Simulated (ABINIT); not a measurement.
# KMgH3 (Pm-3m): G0W0 in ABINIT against the k mesh

How does the gap of KMgH3 (Pm-3m) converge in the k mesh?

Calculated with ABINIT 10.8.3; LDA and many-body steps on it, plane waves.

**1. The starting structure**

It takes space group Pm-3m (No. 221, cubic). The conventional cell has a = 4.025 Å, b = 4.025 Å, c = 4.025 Å, α = 90.00°, β = 90.00°, γ = 90.00°. K has 12 H at 2.85 Å nearest. Nearest to Mg lie 6 H at 2.01 Å. Nearest to H lie 2 Mg at 2.01 Å and 8 H at 2.85 Å and 4 K at 2.85 Å. Farther neighbours are not listed.

The cell and positions come from the Crystallography Open Database and are kept as given unless a step says otherwise.

**2. Empty states on the mesh, 2×2×2 mesh, 126 bands**

This step: ABINIT 10.8.3; DFT, LDA, plane waves, norm-conserving pseudopotentials.

The sums over transitions need many empty states on a uniform mesh; this step solves for them.

File run.abi:

```
acell 3*1.0 Angstrom
rprim 
  4.025000000000 0.000000000000 0.000000000000
  0.000000000000 4.025000000000 0.000000000000
  0.000000000000 0.000000000000 4.025000000000
ntypat 3
znucl 19 12 1
natom 5
typat 1 2 3 3 3
xred 
  0.000000000000 0.000000000000 0.000000000000
  0.500000000000 0.500000000000 0.500000000000
  0.000000000000 0.500000000000 0.500000000000
  0.500000000000 0.000000000000 0.500000000000
  0.500000000000 0.500000000000 0.000000000000
pp_dirpath "pseudos"
pseudos "K.upf, Mg.upf, H.upf"
ecut 38
ngkpt 2 2 2
nshiftk 1
shiftk 0 0 0
kptopt 1
chksymbreak 0
iscf -2
irdden 1
istwfk *1
nband 126
nbdbuf 10
tolwfr 1e-09
nstep 60
prtvol 0
indata_prefix "in"
outdata_prefix "out"
tmpdata_prefix "tmp"
```

Run with:

```sh
OMP_NUM_THREADS=1 mpirun -n 4 abinit run.abi > log
```

Numbers of over 12 decimals in the logs are rounded to 6 here.

Log:

```text
.Version 10.8.3 of ABINIT. v10.8.2 released Aug 2026.

 Symmetries : space group Pm -3 m (#221); Bravais cP (primitive cubic)
[... echo of the input left out ...]
== DATASET  1 ==================================================================
-   mpi_nproc: 4, omp_nthreads: 1 (-1 if OMP is not activated)

--- !DatasetInfo
iteration_state: {dtset: 1, }
dimensions: {natom: 5, nkpt: 4, mband: 126, nsppol: 1, nspinor: 1, nspden: 1, mpw: 4950, }
cutoff_energies: {ecut:  38.0, pawecutdg:  -1.0, }
[...]
2.64519    2.64519    2.67729    2.67729    2.71196    2.71196    2.71196    2.75776
   2.75776    2.75776    2.77217    2.79156    2.79156    2.87155    2.87156    2.87156
   2.90677    2.90679    2.90702    2.91785    2.94454    2.94626
 prteigrs : prtvol=0 or 1, do not print more k-points.

== END DATASET(S) ==============================================================
================================================================================

 -outvars: echo values of variables after computation  --------
            nband         126
             nkpt           4
          spgroup         221
 [... the other variables as echoed above ...]

 Calculation completed.
```

Wall time 24 s (4 MPI ranks of Arm Neoverse V1, shared host); peak memory 0.33 GiB.

Numbers from this step:

```
gap                                                           : 2.048 eV
k of the valence top                                          : 0.5, 0, 0
k of the conduction bottom                                    : 0.5, 0.5, 0.5
least direct gap                                              : 4.216 eV
k points computed                                             : 4
lowest point of the top converged band, above the valence top : 70.7572 eV
```

On this mesh the gap is 2.048 eV.

The density comes from a self-consistent run that is not shown.

**3. Empty states on the mesh, 1×1×1 mesh, 41 bands**

Changes to run.abi since step 2:

```diff
@@ -18,3 +18,3 @@
 ecut 38
-ngkpt 2 2 2
+ngkpt 1 1 1
 nshiftk 1
@@ -26,4 +26,4 @@
 istwfk *1
-nband 126
-nbdbuf 10
+nband 41
+nbdbuf 4
 tolwfr 1e-09
```

Log:

```text
.Version 10.8.3 of ABINIT. v10.8.2 released Aug 2026.

 Symmetries : space group Pm -3 m (#221); Bravais cP (primitive cubic)
[... echo of the input left out ...]
== DATASET  1 ==================================================================
-   mpi_nproc: 4, omp_nthreads: 1 (-1 if OMP is not activated)
-    --> not optimal distribution: autoparal keyword recommended in input file <--

--- !DatasetInfo
iteration_state: {dtset: 1, }
dimensions: {natom: 5, nkpt: 1, mband: 41, nsppol: 1, nspinor: 1, nspden: 1, mpw: 4945, }
cutoff_energies: {ecut:  38.0, pawecutdg:  -1.0, }
[...]
kpt#   1, nband= 41, wtk=  1.00000, kpt=  0.0000  0.0000  0.0000 (reduced coord)
[...]
0.66440    0.66440    0.66440    0.66476    0.66476    0.66476    0.76434    0.76434
   0.88985    1.02526    1.02526    1.02526    1.09784    1.09784    1.09784    1.11668
   1.11668

== END DATASET(S) ==============================================================
================================================================================

 -outvars: echo values of variables after computation  --------
            nband          41
             nkpt           1
          spgroup         221
 [... the other variables as echoed above ...]

 Calculation completed.
```

Run time: 6 s. Hardware: 4 MPI ranks; peak memory 0.25 GiB.

Numbers from this step:

```
gap                                                           : 5.981 eV
k of the valence top                                          : 0, 0, 0
k of the conduction bottom                                    : 0, 0, 0
least direct gap                                              : 5.981 eV
k points computed                                             : 1
lowest point of the top converged band, above the valence top : 28.50 eV
```

On this mesh the gap is 5.981 eV.

**4. Empty states on the mesh, 4×4×4 mesh, 41 bands**

Changes to run.abi since step 3:

```diff
@@ -18,3 +18,3 @@
 ecut 38
-ngkpt 1 1 1
+ngkpt 4 4 4
 nshiftk 1
```

Log:

```text
.Version 10.8.3 of ABINIT. v10.8.2 released Aug 2026.

 Symmetries : space group Pm -3 m (#221); Bravais cP (primitive cubic)
[... echo of the input left out ...]
== DATASET  1 ==================================================================
-   mpi_nproc: 4, omp_nthreads: 1 (-1 if OMP is not activated)

--- !DatasetInfo
iteration_state: {dtset: 1, }
dimensions: {natom: 5, nkpt: 10, mband: 41, nsppol: 1, nspinor: 1, nspden: 1, mpw: 4956, }
cutoff_energies: {ecut:  38.0, pawecutdg:  -1.0, }
[...]
0.66440    0.66440    0.66440    0.66476    0.66476    0.66476    0.76434    0.76434
   0.88985    1.02526    1.02526    1.02526    1.09784    1.09784    1.09784    1.11668
   1.11668
 prteigrs : prtvol=0 or 1, do not print more k-points.

== END DATASET(S) ==============================================================
================================================================================

 -outvars: echo values of variables after computation  --------
            nband          41
             nkpt          10
          spgroup         221
 [... the other variables as echoed above ...]

 Calculation completed.
```

The job ended after 13 s (4 MPI ranks; peak memory 0.29 GiB; 52 s of CPU time).

This step gave:

| Item | Value |
| --- | --- |
| gap | 2.048 eV |
| k of the valence top | 0.5, 0, 0 |
| k of the conduction bottom | 0.5, 0.5, 0.5 |
| least direct gap | 4.216 eV |
| k points computed | 10 |
| lowest point of the top converged band, above the valence top | 24.02 eV |

On this mesh the gap is 2.048 eV.

**5. Screening, 1×1×1 mesh, 37 bands, screening to 106.1 eV**

The RPA dielectric matrix is built and inverted for each q.

This step: RPA screening on LDA, plane waves, norm-conserving pseudopotentials.

Changes to run.abi since step 4:

```diff
@@ -18,3 +18,3 @@
 ecut 38
-ngkpt 4 4 4
+ngkpt 1 1 1
 nshiftk 1
@@ -23,10 +23,11 @@
 chksymbreak 0
-iscf -2
-irdden 1
 istwfk *1
-nband 41
-nbdbuf 4
-tolwfr 1e-09
-nstep 60
-prtvol 0
+occopt 1
+irdwfk 1
+optdriver 3
+nband 37
+ecuteps 3.9
+inclvkb 2
+awtr 1
+symchi 1
 indata_prefix "in"
```

Log:

```text
.Version 10.8.3 of ABINIT. v10.8.2 released Aug 2026.

 Symmetries : space group Pm -3 m (#221); Bravais cP (primitive cubic)
[... echo of the input left out ...]
== DATASET  1 ==================================================================
-   mpi_nproc: 4, omp_nthreads: 1 (-1 if OMP is not activated)

--- !DatasetInfo
iteration_state: {dtset: 1, }
dimensions: {natom: 5, nkpt: 1, mband: 37, nsppol: 1, nspinor: 1, nspden: 1, mpw: 4945, }
cutoff_energies: {ecut:  38.0, pawecutdg:  -1.0, }
electrons: {nelect:   2.20000000E+01, charge:   0.00000000E+00, occopt:   1.00000000E+00, tsmear:   1.00000000E-02, }

 SCREENING: Calculation of the susceptibility and dielectric matrices

 Based on a program developped by R.W. Godby, V. Olevano, G. Onida, and L. Reining.
 Incorporated in ABINIT by V. Olevano, G.-M. Rignanese, and M. Torrent.
.Using double precision arithmetic ; gwpc =  8

[... cell and pseudopotentials left out ...]
--------------------------------------------------------------------------------

 ==== K-mesh for the wavefunctions ====
 Number of points in the irreducible wedge :     1
[... list of points left out ...]
 Together with 48 symmetry operations and time-reversal symmetry
 yields     1 points in the full Brillouin Zone.

 ==== Q-mesh for the screening function ====
 Number of points in the irreducible wedge :     1
[... list of points left out ...]
 Together with 48 symmetry operations and time-reversal symmetry
 yields     1 points in the full Brillouin Zone.

 setmesh: FFT mesh size selected  =    27x   27x   27
          total number of points  =        19683

 vcoul_init : cutoff-mode = AUXILIARY_FUNCTION
 q-points for optical limit:   1
     1)      0.000010    0.000020    0.000030

- screening: taking advantage of time-reversal symmetry
- Maximum band index for partially occupied states nbvw = 11
- Remaining bands to be divided among processors   nbcw = 26
- Number of bands treated by each node ~6

 Number of electrons calculated from density =   22.0000; Expected =   22.0000
 average of density, n =  0.049995
 r_s =    1.6839
 omega_plasma =   21.5685 [eV]

 calculating chi0 at frequencies [eV] :
  1    0.000000E+00    0.000000E+00
  2    0.000000E+00    2.156849E+01

--------------------------------------------------------------------------------
  q-point number  1        q = ( 0.000000, 0.000000, 0.000000) [r.l.u.]
--------------------------------------------------------------------------------
[... chi0 elements left out ...]
 For q-point:  0.000010 0.000020 0.000030
  dielectric constant =   4.1440
  dielectric constant without local fields =   4.9175

  Average fulfillment of the sum rule on Im[epsilon] for q-point    1 :     33.36  [%]
[... wings left out ...]
== END DATASET(S) ==============================================================
================================================================================

 -outvars: echo values of variables after computation  --------
           etotal      0.0000000000E+00
            nband          37
             nkpt           1
          spgroup         221
 [... the other variables as echoed above ...]

 Calculation completed.
```

The job ended after 2.9 s (4 MPI ranks; peak memory 0.11 GiB; 11 s of CPU time).

Numbers from this step:

```yaml
eps_infinity_with_local_fields_on_this_mesh_along_the_program_s_q_direction: 4.144
the_same_without_local_fields: 4.918
plasma_frequency: 21.57 eV
plane_waves_in_the_screening_matrix: 171
```

Local fields lower ε∞ by 16 %. On a Γ-centred mesh this coarse the value itself is usually too large, while a short band sum pulls it down.

**6. 1×1×1**

This step: G0W0 on LDA, plane waves, norm-conserving pseudopotentials.

Changes to run.abi since step 5:

```diff
@@ -26,8 +26,15 @@
 irdwfk 1
-optdriver 3
+optdriver 4
 nband 37
+gwcalctyp 0
+ecutsigx 38
+symsigma 1
+nkptgw 1
+kptgw 
+  0.0000000000 0.0000000000 0.0000000000
+bdgw 
+  10 14
 ecuteps 3.9
-inclvkb 2
-awtr 1
-symchi 1
+irdscr 1
+ppmodel 1
 indata_prefix "in"
```

Log:

```text
.Version 10.8.3 of ABINIT. v10.8.2 released Aug 2026.

 Symmetries : space group Pm -3 m (#221); Bravais cP (primitive cubic)
[... echo of the input left out ...]
== DATASET  1 ==================================================================
-   mpi_nproc: 4, omp_nthreads: 1 (-1 if OMP is not activated)

--- !DatasetInfo
iteration_state: {dtset: 1, }
dimensions: {natom: 5, nkpt: 1, mband: 37, nsppol: 1, nspinor: 1, nspden: 1, mpw: 4945, }
cutoff_energies: {ecut:  38.0, pawecutdg:  -1.0, }
electrons: {nelect:   2.20000000E+01, charge:   0.00000000E+00, occopt:   1.00000000E+00, tsmear:   1.00000000E-02, }

 SIGMA: Calculation of the GW corrections

 Based on a program developped by R.W. Godby, V. Olevano, G. Onida, and L. Reining.
 Incorporated in ABINIT by V. Olevano, G.-M. Rignanese, and M. Torrent.
.Using double precision arithmetic ; gwpc =  8

[... cell and pseudopotentials left out ...]
--------------------------------------------------------------------------------

 ==== K-mesh for the wavefunctions ====
 Number of points in the irreducible wedge :     1
[... list of points left out ...]
 Together with 48 symmetry operations and time-reversal symmetry
 yields     1 points in the full Brillouin Zone.

 ==== Q-mesh for screening function ====
 Number of points in the irreducible wedge :     1
[... list of points left out ...]
 Together with 48 symmetry operations and time-reversal symmetry
 yields     1 points in the full Brillouin Zone.

 vcoul_init : cutoff-mode = AUXILIARY_FUNCTION
 q-points for optical limit:   1
     1)      0.000010    0.000020    0.000030
 setmesh: FFT mesh size selected  =    45x   45x   45
          total number of points  =        91125

 Number of electrons calculated from density =   22.0000; Expected =   22.0000
 average of density, n =  0.049995
 r_s =    1.6839
 omega_plasma =   21.5685 [eV]

 === KS Band Gaps ===
  >>>> For spin  1
   Minimum direct gap =   5.9809 [eV], located at k-point      :   0.0000  0.0000  0.0000
   Fundamental gap    =   5.9809 [eV], Top of valence bands at :   0.0000  0.0000  0.0000
                                       Bottom of conduction at :   0.0000  0.0000  0.0000
 SIGMA fundamental parameters:
 PLASMON POLE MODEL  1
 number of plane-waves for SigmaX                 4945
 number of plane-waves for SigmaC and W            171
 number of plane-waves for wavefunctions          4945
 number of bands                                    37
 number of independent spin polarizations            1
 number of spinorial components                      1
 number of k-points in IBZ                           1
 number of q-points in IBZ                           1
 number of symmetry operations                      48
 number of k-points in BZ                            1
 number of q-points in BZ                            1
 number of frequencies for dSigma/dE                 9
 frequency step for dSigma/dE [eV]                0.25
 number of omega for Sigma on real axis              0
 max omega for Sigma on real axis  [eV]           0.00
 zcut for avoiding poles [eV]                     0.10

 EPSILON^-1 parameters (SCR file):
 dimension of the eps^-1 matrix on file            171
 dimension of the eps^-1 matrix used               171
 number of plane-waves for wavefunctions          4945
 number of bands                                    37
 number of q-points in IBZ                           1
 number of frequencies                               2
 number of real frequencies                          1
 number of imag frequencies                          1

 matrix elements of self-energy operator (all in [eV])

 Perturbative Calculation

--- !SelfEnergy_ee
iteration_state: {dtset: 1, }
kpoint     : [   0.000,    0.000,    0.000, ]
spin       : 1
KS_gap     :    5.981
QP_gap     :    8.192
Delta_QP_KS:    2.211
data: !SigmaeeData |
     Band     E0 <VxcDFT>   SigX SigC(E0)      Z dSigC/dE  Sig(E)    E-E0       E
       10   1.369 -10.796 -17.213   4.403   0.740  -0.352 -12.286  -1.489  -0.120
       11   1.369 -10.796 -17.213   4.403   0.740  -0.352 -12.286  -1.489  -0.120
       12   7.350  -9.107  -3.307  -4.855   0.764  -0.308  -8.385   0.722   8.072
       13   7.350  -9.107  -3.307  -4.855   0.764  -0.308  -8.385   0.722   8.072
       14   7.350  -9.107  -3.307  -4.855   0.764  -0.308  -8.385   0.722   8.072

 New Fermi energy :        1.461209E-01 Ha ,    3.976153E+00 eV

 === QP Band Gaps ===
  >>>> For spin  1
   Minimum direct gap =   8.1919 [eV], located at k-point      :   0.0000  0.0000  0.0000
   Fundamental gap    =   8.1919 [eV], Top of valence bands at :   0.0000  0.0000  0.0000
                                       Bottom of conduction at :   0.0000  0.0000  0.0000

== END DATASET(S) ==============================================================
================================================================================

 -outvars: echo values of variables after computation  --------
           etotal      0.0000000000E+00
            nband          37
             nkpt           1
          spgroup         221
 [... the other variables as echoed above ...]

 Calculation completed.
```

Wall time 2.9 s (4 MPI ranks); peak memory 0.13 GiB.

This step gave:

- G0W0 gap on the points computed: 8.192 eV
- starting gap on the mesh: 5.981 eV
- k of the valence top: 0, 0, 0
- k of the conduction bottom: 0, 0, 0
- Z at the valence top: 0.74
- Z at the conduction bottom: 0.764
- least direct G0W0 gap on the computed points: 8.192 eV

**7. Screening, 2×2×2 mesh, 37 bands, screening to 106.1 eV**

This step: RPA screening on LDA, plane waves, norm-conserving pseudopotentials.

Changes to run.abi since step 6:

```diff
@@ -18,3 +18,3 @@
 ecut 38
-ngkpt 1 1 1
+ngkpt 2 2 2
 nshiftk 1
@@ -26,15 +26,8 @@
 irdwfk 1
-optdriver 4
+optdriver 3
 nband 37
-gwcalctyp 0
-ecutsigx 38
-symsigma 1
-nkptgw 1
-kptgw 
-  0.0000000000 0.0000000000 0.0000000000
-bdgw 
-  10 14
 ecuteps 3.9
-irdscr 1
-ppmodel 1
+inclvkb 2
+awtr 1
+symchi 1
 indata_prefix "in"
```

Log:

```text
.Version 10.8.3 of ABINIT. v10.8.2 released Aug 2026.

 Symmetries : space group Pm -3 m (#221); Bravais cP (primitive cubic)
[... echo of the input left out ...]
== DATASET  1 ==================================================================
-   mpi_nproc: 4, omp_nthreads: 1 (-1 if OMP is not activated)

--- !DatasetInfo
iteration_state: {dtset: 1, }
dimensions: {natom: 5, nkpt: 4, mband: 37, nsppol: 1, nspinor: 1, nspden: 1, mpw: 4950, }
cutoff_energies: {ecut:  38.0, pawecutdg:  -1.0, }
electrons: {nelect:   2.20000000E+01, charge:   0.00000000E+00, occopt:   1.00000000E+00, tsmear:   1.00000000E-02, }

 SCREENING: Calculation of the susceptibility and dielectric matrices

 Based on a program developped by R.W. Godby, V. Olevano, G. Onida, and L. Reining.
 Incorporated in ABINIT by V. Olevano, G.-M. Rignanese, and M. Torrent.
.Using double precision arithmetic ; gwpc =  8

[... cell and pseudopotentials left out ...]
--------------------------------------------------------------------------------

 ==== K-mesh for the wavefunctions ====
 Number of points in the irreducible wedge :     4
[... list of points left out ...]
 Together with 48 symmetry operations and time-reversal symmetry
 yields     8 points in the full Brillouin Zone.

 ==== Q-mesh for the screening function ====
 Number of points in the irreducible wedge :     4
[... list of points left out ...]
 Together with 48 symmetry operations and time-reversal symmetry
 yields     8 points in the full Brillouin Zone.

 setmesh: FFT mesh size selected  =    27x   27x   27
          total number of points  =        19683

 vcoul_init : cutoff-mode = AUXILIARY_FUNCTION
 q-points for optical limit:   1
     1)      0.000010    0.000020    0.000030

- screening: taking advantage of time-reversal symmetry
- Maximum band index for partially occupied states nbvw = 11
- Remaining bands to be divided among processors   nbcw = 26
- Number of bands treated by each node ~6

 Number of electrons calculated from density =   22.0000; Expected =   22.0000
 average of density, n =  0.049995
 r_s =    1.6839
 omega_plasma =   21.5685 [eV]

 calculating chi0 at frequencies [eV] :
  1    0.000000E+00    0.000000E+00
  2    0.000000E+00    2.156849E+01

--------------------------------------------------------------------------------
  q-point number  1        q = ( 0.000000, 0.000000, 0.000000) [r.l.u.]
--------------------------------------------------------------------------------
[... chi0 elements left out ...]
 For q-point:  0.000010 0.000020 0.000030
  dielectric constant =   4.3584
  dielectric constant without local fields =   4.9076

  Average fulfillment of the sum rule on Im[epsilon] for q-point    1 :     34.87  [%]
[... wings left out ...]
  q-point number  2        q = ( 0.500000, 0.000000, 0.000000) [r.l.u.]
--------------------------------------------------------------------------------
[... chi0 elements left out ...]
  Average fulfillment of the sum rule on Im[epsilon] for q-point    2 :     44.15  [%]

 [... 2 further q-points ...]
```

It took 3.9 s on 4 MPI ranks; peak memory 0.48 GiB; 15 s of CPU time.

This step gave:

```
ε∞ with local fields, on this mesh, along the program's q direction : 4.358
the same without local fields                                       : 4.908
plasma frequency                                                    : 21.57 eV
plane waves in the screening matrix                                 : 171
```

[end of part 1 of 2]

[Paths, hosts, dates, memory and timing lines, banners, echoed tables and standing remarks are left out of the program output.]

[Logs are printed without paths, hosts, clocks, repeated set-up lines and the standing remarks that a program may print on its own settings, such as how far it seeks lower states.]

[Runs of the session that timed out or met a known fault of the program may be left out.]

[Hosts, paths, dates, database ids (printed as entryN), source tags and the programs' standing remarks are cut or masked in the printed files.]

[G0W0 gaps are taken among the corrected bands and points alone; a level outside them can change the order at an edge.]

[Where the unnamed code stands beside ABINIT at settings called matched, ABINIT's density can come from a denser mesh and the files from another edition; pairs whose starting gaps differed by over 0.03 eV were left out, so agreement reads better than it is.]
